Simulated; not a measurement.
Consider MnFeAs, space group P4/nmm.

The structure is tetragonal, space group P4/nmm (No. 129). The conventional cell has a = 3.743 Å, b = 3.743 Å, c = 5.995 Å, α = 90.00°, β = 90.00°, γ = 90.00°. Nearest to Mn lie 5 As at 2.50 to 2.68 Å and 4 Fe at 2.72 Å. Nearest to Fe lie 4 As at 2.41 Å and 4 Fe at 2.65 Å and 4 Mn at 2.72 Å. Nearest to As lie 4 Fe at 2.41 Å and 5 Mn at 2.50 to 2.68 Å. Farther neighbours are not listed.

```xyz
6
Lattice="3.7429 0.0000 0.0000 0.0000 3.7429 0.0000 0.0000 0.0000 5.9947" Properties=species:S:1:pos:R:3 pbc="T T T"
Mn    0.0000    1.8715    1.9741
Mn    1.8715    0.0000    4.0206
Fe    0.0000    0.0000    0.0000
Fe    1.8715    1.8715    0.0000
As    0.0000    1.8715    4.4720
As    1.8715    0.0000    1.5227
```

Level of theory: LDA; plane-wave spin-polarised DFT, collinear, default PAW files, self-consistent single point. Settings: cutoff 420 eV, 10×10×6 k-mesh, Fermi-Dirac occupations, smearing width 0.1 eV, search for lower states off, initial order antiferro +-+-, supercell matrix ([1, 0, 0], [0, 1, 0], [0, 0, 1]), start orbitals atoms, PAW set soft 2, starting moments 3.5 -3.5 2.8 -2.8 0 0 μB. Functional: LDA. The cell is a database entry; whether it is the phase that this substance takes at low temperature was not checked, so the results belong to this structure alone. The program's own search for lower states was off in the run that this rests on.

In doubt: warnings of the run leave room for a lower electronic state, so energies may not be the lowest and differences between runs may mislead.

Question: Give the site moment at this level of theory.

Opposed moments of equal size cancel, so the cell has no net moment. Symmetry leaves 3 kinds of site among the 6 atoms, and equivalent atoms carry values of equal size. Of the site moment by atom, the largest in size is -3.08 μB, on Mn2.

Site moment by atom:

| atom | site moment (μB) |
| --- | --- |
| Mn1 | 3.08 |
| Mn2 | -3.08 |
| Fe3 | 0.00 |
| Fe4 | 0.00 |
| As5 | -0.01 |
| As6 | 0.01 |

Run time: 2.1 min on 4 threads of Arm Neoverse V2, shared host (SCF, LDA, spin-polarised, MnFeAs, 6 atoms, k-mesh 10×10×6, cutoff 420 eV).

[Logs and program files are shortened in this print: banners, set-up blocks, solver, clock and traceback lines can be left out without a mark of their own.]

[Logs are printed without paths, hosts, clocks, repeated set-up lines and the standing remarks that a program may print on its own settings, such as how far it seeks lower states.]

[Hosts, paths, dates, database ids (printed as entryN), source tags and the programs' standing remarks are cut or masked in the printed files.]

[Where a cell is said to come from a database of computed structures, the database is the Materials Project.]
